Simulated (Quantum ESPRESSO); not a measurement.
# Angle-resolved view of monolayer T-CdI2, part 5 of 7

Wanted: the bands by layer, the work function or ionisation potential, and valence spectra of monolayer T-CdI2. Spin–orbit coupling is left out of the bands unless a step names it.

Quantum ESPRESSO 7.5; DFT, PBEsol, plane waves, ultrasoft GBRV pseudopotentials, scalar-relativistic.

So far, gap on the k-mesh (eV): step 2 (the crystal that the slab is cut from: self-consistent run) 2.23.

## Step 6: Self-consistent run

The self-consistent run comes first.

The input, scf.in:

```
&control
  calculation = 'scf'
  prefix = 'pes'
  outdir = './tmp'
  pseudo_dir = './pp'
  tprnfor = .true.
/
&system
  ibrav = 0
  nat = 3
  ntyp = 2
  ecutwfc = 40.0
  ecutrho = 200.0
  occupations = 'smearing'
  nbnd = 21
  smearing = 'fd'
  degauss = 0.00147
/
&electrons
  conv_thr = 1.8e-08
  mixing_beta = 0.3
  electron_maxstep = 120
  mixing_mode = 'local-TF'
/
ATOMIC_SPECIES
I 126.9045 i_pbesol_v1.uspp.F.UPF
Cd 112.4140 cd_pbesol_v1.uspp.F.UPF
CELL_PARAMETERS angstrom
 4.288702930 0.000000000 0.000000000
 -2.144351460 3.714123950 0.000000000
 0.000000000 0.000000000 18.436516310
ATOMIC_POSITIONS crystal
I 0.333333330 0.666666670 0.590422070
Cd 0.666666670 0.333333330 0.500012920
I 0.000000000 0.000000000 0.409653530
K_POINTS automatic
6 6 1 0 0 0
```

Run with:

```console
$ OMP_NUM_THREADS=1 mpirun -n 4 pw.x -nk 4 -in scf.in > scf.out
```

The program printed:

```text
[banner, memory and clock lines left out]
Program PWSCF v.7.5 starts

          URL

     Message from routine setup:
     using ibrav=0 with symmetry is DISCOURAGED, use correct ibrav instead

     G-vector sticks info

     bravais-lattice index     =            0
     lattice parameter (alat)  =       8.1045  a.u.
     unit-cell volume          =    1981.7909 (a.u.)^3
     number of atoms/cell      =            3
     number of atomic types    =            2
     number of electrons       =        26.00
     number of Kohn-Sham states=           21
     kinetic-energy cutoff     =      40.0000  Ry
     charge density cutoff     =     200.0000  Ry
     scf convergence threshold =      1.8E-08
     mixing beta               =       0.3000
     number of iterations used =            8  local-TF  mixing
     Exchange-correlation= SLA  PW   PSX  PSC
                           (   1   4  10   8   0   0   0)

     celldm(1)=   8.104474  celldm(2)=   0.000000  celldm(3)=   0.000000
     celldm(4)=   0.000000  celldm(5)=   0.000000  celldm(6)=   0.000000

     crystal axes: (cart. coord. in units of alat)
               a(1) = (   1.000000   0.000000   0.000000 )
               a(2) = (  -0.500000   0.866025   0.000000 )
               a(3) = (   0.000000   0.000000   4.298856 )

     reciprocal axes: (cart. coord. in units 2 pi/alat)
               b(1) = (  1.000000  0.577351 -0.000000 )
               b(2) = (  0.000000  1.154701  0.000000 )
               b(3) = (  0.000000 -0.000000  0.232620 )

     PseudoPot. # 1 for I  read from file:
     ./pp/i_pbesol_v1.uspp.F.UPF
     Pseudo is Ultrasoft + core correction, Zval =  7.0
     Generated by new atomic code, or converted to UPF format
     Using radial grid of  893 points,  6 beta functions with:
                l(1) =   0
                l(2) =   0
                l(3) =   1
                l(4) =   1
                l(5) =   2
                l(6) =   2
     Q(r) pseudized with  8 coefficients,  rinner =    1.500   1.500   1.500
                                                       1.500   1.500

     PseudoPot. # 2 for Cd read from file:
     ./pp/cd_pbesol_v1.uspp.F.UPF
     Pseudo is Ultrasoft + core correction, Zval = 12.0
     Generated by new atomic code, or converted to UPF format
     Using radial grid of  889 points,  6 beta functions with:
                l(1) =   0
                l(2) =   0
                l(3) =   1
                l(4) =   1
                l(5) =   2
                l(6) =   2
     Q(r) pseudized with  6 coefficients,  rinner =    1.000   1.000   1.000
                                                       1.000   1.000

     atomic species   valence    mass     pseudopotential
     I                 7.00   126.90450     I ( 1.00)
     Cd               12.00   112.41400     Cd( 1.00)

      6 Sym. Ops. (no inversion) found

   Cartesian axes

     site n.     atom                  positions (alat units)
         1        I      tau(   1) = (  -0.0000000   0.5773500   2.5381395  )
         2        Cd     tau(   2) = (   0.5000000   0.2886750   2.1494835  )
         3        I      tau(   3) = (   0.0000000   0.0000000   1.7610415  )

     number of k points=     7  Fermi-Dirac smearing, width (Ry)=  0.0015
                       cart. coord. in units 2pi/alat
        k(    1) = (   0.0000000   0.0000000   0.0000000), wk =   0.0555556
        k(    2) = (   0.0000000   0.1924502   0.0000000), wk =   0.3333333
        k(    3) = (   0.0000000   0.3849004   0.0000000), wk =   0.3333333
        k(    4) = (   0.0000000  -0.5773505   0.0000000), wk =   0.1666667
        k(    5) = (   0.1666667   0.2886753   0.0000000), wk =   0.3333333
        k(    6) = (   0.1666667   0.4811254   0.0000000), wk =   0.6666667
        k(    7) = (   0.3333333   0.5773505   0.0000000), wk =   0.1111111

     Dense  grid:    94789 G-vectors     FFT dimensions: (  40,  40, 160)

     Smooth grid:    67845 G-vectors     FFT dimensions: (  36,  36, 144)

     Check: negative core charge=   -0.000002

     Initial potential from superposition of free atoms

     starting charge      25.4998, renormalised to      26.0000

     negative rho (up, down):  2.124E-02 0.000E+00
     Starting wfcs are   17 randomized atomic wfcs +    4 random wfcs

     per-process dynamical memory:    69.0 Mb

     Self-consistent Calculation

     iteration #  1     ecut=    40.00 Ry     beta= 0.30
     Davidson diagonalization with overlap
     ethr =  1.00E-02,  avg # of iterations =  8.3

     Threshold (ethr) on eigenvalues was too large:
     Diagonalizing with lowered threshold

     Davidson diagonalization with overlap
     ethr =  9.87E-05,  avg # of iterations =  7.4

     negative rho (up, down):  2.066E-02 0.000E+00

     total energy              =    -244.86617673 Ry
     estimated scf accuracy    <       0.02826297 Ry

     iteration #  2     ecut=    40.00 Ry     beta= 0.30
     Davidson diagonalization with overlap
     ethr =  1.09E-04,  avg # of iterations =  1.0

     negative rho (up, down):  2.003E-02 0.000E+00

     total energy              =    -244.85842472 Ry
     estimated scf accuracy    <       0.01780934 Ry

     iteration #  3     ecut=    40.00 Ry     beta= 0.30
     Davidson diagonalization with overlap
     ethr =  6.85E-05,  avg # of iterations =  2.0

     negative rho (up, down):  2.060E-02 0.000E+00

     total energy              =    -244.86134456 Ry
     estimated scf accuracy    <       0.00051051 Ry

     iteration #  4     ecut=    40.00 Ry     beta= 0.30
     Davidson diagonalization with overlap
     ethr =  1.96E-06,  avg # of iterations =  7.4

     negative rho (up, down):  2.128E-02 0.000E+00

     total energy              =    -244.86134132 Ry
     estimated scf accuracy    <       0.00020067 Ry

     iteration #  5     ecut=    40.00 Ry     beta= 0.30
     Davidson diagonalization with overlap
     ethr =  7.72E-07,  avg # of iterations =  2.0

     negative rho (up, down):  2.120E-02 0.000E+00

     total energy              =    -244.86135996 Ry
     estimated scf accuracy    <       0.00004899 Ry

     iteration #  6     ecut=    40.00 Ry     beta= 0.30
     Davidson diagonalization with overlap
     ethr =  1.88E-07,  avg # of iterations =  1.7

     negative rho (up, down):  2.079E-02 0.000E+00

     total energy              =    -244.86136497 Ry
     estimated scf accuracy    <       0.00003468 Ry

     iteration #  7     ecut=    40.00 Ry     beta= 0.30
     Davidson diagonalization with overlap
     ethr =  1.33E-07,  avg # of iterations =  2.0

     negative rho (up, down):  2.081E-02 0.000E+00

     total energy              =    -244.86136977 Ry
     estimated scf accuracy    <       0.00001616 Ry

     iteration #  8     ecut=    40.00 Ry     beta= 0.30
     Davidson diagonalization with overlap
     ethr =  6.22E-08,  avg # of iterations =  1.3

     negative rho (up, down):  2.129E-02 0.000E+00

     total energy              =    -244.86136381 Ry
     estimated scf accuracy    <       0.00001456 Ry

     iteration #  9     ecut=    40.00 Ry     beta= 0.30
     Davidson diagonalization with overlap
     ethr =  5.60E-08,  avg # of iterations =  2.0

     negative rho (up, down):  2.120E-02 0.000E+00

     total energy              =    -244.86136688 Ry
     estimated scf accuracy    <       0.00000139 Ry

     iteration # 10     ecut=    40.00 Ry     beta= 0.30
     Davidson diagonalization with overlap
     ethr =  5.35E-09,  avg # of iterations =  3.9

     negative rho (up, down):  2.121E-02 0.000E+00

     total energy              =    -244.86136744 Ry
     estimated scf accuracy    <       0.00000013 Ry

     iteration # 11     ecut=    40.00 Ry     beta= 0.30
     Davidson diagonalization with overlap
     ethr =  5.16E-10,  avg # of iterations =  3.9

     negative rho (up, down):  2.120E-02 0.000E+00

     total energy              =    -244.86136745 Ry
     estimated scf accuracy    <       0.00000003 Ry

     iteration # 12     ecut=    40.00 Ry     beta= 0.30
     Davidson diagonalization with overlap
     ethr =  1.22E-10,  avg # of iterations =  2.6

     negative rho (up, down):  2.121E-02 0.000E+00

     End of self-consistent calculation

          k = 0.0000 0.0000 0.0000 (  8441 PWs)   bands (ev):

   -14.6170 -14.0571 -10.0933 -10.0933  -9.9590  -9.8801  -9.8801  -5.8607
    -3.3643  -2.9904  -2.9904  -2.6811  -2.6811   0.1875   1.6953   3.0784
     3.3191   3.4936   3.4936   4.1749   5.3012

          k = 0.0000 0.1925 0.0000 (  8418 PWs)   bands (ev):

   -14.4934 -14.0332 -10.0743 -10.0306  -9.9335  -9.8866  -9.8754  -5.8813
    -3.9424  -3.3429  -3.3330  -3.2471  -2.6697   0.6924   2.3607   3.0635
     3.4691   3.6409   3.9222   4.6590   5.0042

          k = 0.0000 0.3849 0.0000 (  8474 PWs)   bands (ev):

   -14.2153 -13.9919 -10.0539  -9.9651  -9.8801  -9.8453  -9.8170  -6.1911
    -5.0662  -4.0374  -3.8556  -3.0683  -2.7635   0.2404   2.5172   3.6061
     4.1549   4.3382   4.4300   4.8009   5.2472

          k = 0.0000-0.5774 0.0000 (  8506 PWs)   bands (ev):

   -14.0306 -14.0015 -10.0524  -9.9759  -9.8651  -9.8198  -9.7116  -6.4936
    -5.5212  -4.0896  -4.0742  -3.0206  -2.8200  -0.1452   2.4326   3.7232
     3.8212   4.3339   5.5634   5.5721   5.8411

          k = 0.1667 0.2887 0.0000 (  8460 PWs)   bands (ev):

   -14.2914 -13.9996 -10.0468  -9.9510  -9.9053  -9.8674  -9.8556  -6.0419
    -4.5883  -4.3548  -3.4915  -3.1821  -2.9406   0.7330   3.1485   3.2042
     3.7525   4.1332   4.4841   4.7929   5.0231

          k = 0.1667 0.4811 0.0000 (  8468 PWs)   bands (ev):

   -14.0574 -13.9771 -10.0101  -9.9445  -9.8697  -9.8363  -9.7700  -6.3772
    -5.2598  -4.5487  -4.1006  -3.2306  -2.9447   0.3965   3.2039   3.6657
     4.1884   4.3424   5.0197   5.6135   5.8495

          k = 0.3333 0.5774 0.0000 (  8448 PWs)   bands (ev):

   -13.9742 -13.9716  -9.9196  -9.9194  -9.8524  -9.8376  -9.8373  -6.4007
    -4.9924  -4.9911  -4.6287  -3.1512  -3.1505   0.5817   3.6416   3.6426
     5.0116   5.1367   5.5814   5.6712   5.6727

     the Fermi energy is    -1.7755 ev

!    total energy              =    -244.86136746 Ry
     estimated scf accuracy    <          2.0E-09 Ry
     smearing contrib. (-TS)   =       0.00000000 Ry
     internal energy E=F+TS    =    -244.86136746 Ry

     The total energy is F=E-TS. E is the sum of the following terms:
     one-electron contribution =    -518.47238840 Ry
     hartree contribution      =     269.51985169 Ry
     xc contribution           =    -134.80312883 Ry
     ewald contribution        =     138.89429808 Ry

     convergence has been achieved in  12 iterations

     negative rho (up, down):  2.121E-02 0.000E+00

     Forces acting on atoms (cartesian axes, Ry/au):

     atom    1 type  1   force =     0.00000000   -0.00000000    0.00183984
     atom    2 type  2   force =     0.00000000    0.00000000    0.00010860
     atom    3 type  1   force =     0.00000000    0.00000000   -0.00194844

     Total force =     0.002682     Total SCF correction =     0.000021

     XML data file, charge density, pseudopotentials, collected wavefunctions

                                        0.00s GPU  (     114 calls)
```

Run time: 17 s. Hardware: 4 MPI ranks of Intel Xeon 6975P-C (Granite Rapids), shared host; 66 s of CPU time.

Numbers from this step:

- free energy: -3331.5086 eV
- Fermi energy: -1.775 eV

## Step 7: Planar potential and vacuum level

pp.x writes the bare plus Hartree potential and average.x takes its planar mean, whose flat part in the vacuum is the vacuum level.

The input, pp.in:

```
&inputpp
  prefix = 'pes'
  outdir = './tmp'
  filplot = 'v.dat'
  plot_num = 11
/
```

The input, average.in:

```
1
v.dat
1.0
400
3
3.779
```

Run with:

```console
$ OMP_NUM_THREADS=1 pp.x -in pp.in > pp.out
$ OMP_NUM_THREADS=1 average.x < average.in > average.out
```

The program printed:

```text
[banner, memory and clock lines left out]
Program POST-PROC v.7.5 starts

          URL

     ./tmp/pes.save/

     IMPORTANT: XC functional enforced from input :
     Exchange-correlation= PBESOL
                           (   1   4  10   8   0   0   0)
     Any further DFT definition will be discarded
     Please, verify this is what you really want

     G-vector sticks info

     Check: negative core charge=   -0.000002

     negative rho (up, down):  2.121E-02 0.000E+00

     Calling punch_plot, plot_num =  11
     Writing data to file  v.dat
     Message from routine chdens:
     namelist plot not found or invalid, exiting
```

It took 3.6 s on 1 MPI rank.

This step gave:

- ionisation potential, upper face: 6.413 eV
- upper vacuum level less the lowest empty level (Kohn–Sham affinity): 3.889 eV
- ionisation potential, lower face: 6.413 eV

From the valence-band maximum. Table of planar mean, electrostatic potential by z:

```
z (Å)  planar mean, electrostatic potential (eV)
  0.0                                       6.41
  0.5                                       6.41
  1.0                                       6.41
  1.5                                       6.41
  2.0                                       6.41
  2.5                                       6.41
  3.0                                       6.41
  3.5                                       6.41
  4.0                                       6.41
  4.5                                       6.41
  5.0                                       6.39
  5.5                                       6.30
  6.0                                       5.90
  6.5                                       4.18
  7.0                                      -2.99
  7.5                                      -9.60
  8.0                                      -6.11
  8.5                                      -1.50
  9.0                                      -3.30
  9.5                                      -3.06
 10.0                                      -1.57
 10.5                                      -6.96
 11.0                                      -9.27
 11.5                                      -1.83
 12.0                                       4.56
 12.5                                       5.99
 13.0                                       6.32
 13.5                                       6.39
 14.0                                       6.41
 14.5                                       6.41
 15.0                                       6.41
 15.5                                       6.41
 16.0                                       6.41
 16.5                                       6.41
 17.0                                       6.41
 17.5                                       6.41
 18.0                                       6.41
```

[end of part 5 of 7]

[Logs are printed without paths, hosts, clocks, repeated set-up lines and the standing remarks that a program may print on its own settings, such as how far it seeks lower states.]

[Hosts, paths, dates, database ids (printed as entryN), source tags and the programs' standing remarks are cut or masked in the printed files.]

[Maps of the electrostatic potential energy from the unnamed code leave out the sawtooth potential of an applied field or a dipole correction, so their vacuum need not be flat; work functions include it.]
